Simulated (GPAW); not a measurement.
Planning a run of GPAW 26.7.0 on MgTe (Fm-3m). The input:

```python
import json
import numpy as np
from gpaw.mpi import world
from gpaw.response.g0w0 import G0W0

gw = G0W0('full.gpw',
    filename='gw',
    kpts=[0, 5],
    bands=(6, 10),
    ecut=250.0,
    integrate_gamma='WS',
    ppa=True,
    ecut_extrapolation=True)
gw.calculate()
res = {mode: {k: v for k, v in r.items() if k != 'sigma_eskwn'}
       for mode, r in gw.all_results.items()}

if world.rank == 0:
    with open('result.json', 'w') as f:
        json.dump(res, f, default=lambda x: x.tolist())
```

```sh
mpirun -n 4 gpaw python run.py
```

The stored states that it reads are on a 4×4×4 mesh. Symmetry: Fm-3m, No. 225, cubic system. Conventional cell: a = 5.945 Å, b = 5.945 Å, c = 5.945 Å, α = 90.00°, β = 90.00°, γ = 90.00°. Nearest to Mg lie 6 Te at 2.97 Å. Nearest to Te lie 6 Mg at 2.97 Å. Farther neighbours and most contacts between anions are not listed.

**Question.** How long will it take on 4 MPI ranks of Arm Neoverse V1, shared host, and how much memory?

It took 13 min; on shared hardware allow 6.6 min to 27 min. Peak host memory was 1.5 GiB.

The screening grows as filled bands × empty bands × pairs of k points, times the square of the screening basis for the matrix.

[Paths, hosts, dates, memory and timing lines, banners, echoed tables and standing remarks are left out of the program output.]

[Logs are printed without paths, hosts, clocks, repeated set-up lines and the standing remarks that a program may print on its own settings, such as how far it seeks lower states.]

[Runs of the session that timed out or met a known fault of the program may be left out.]

[Hosts, paths, dates, database ids (printed as entryN), source tags and the programs' standing remarks are cut or masked in the printed files.]
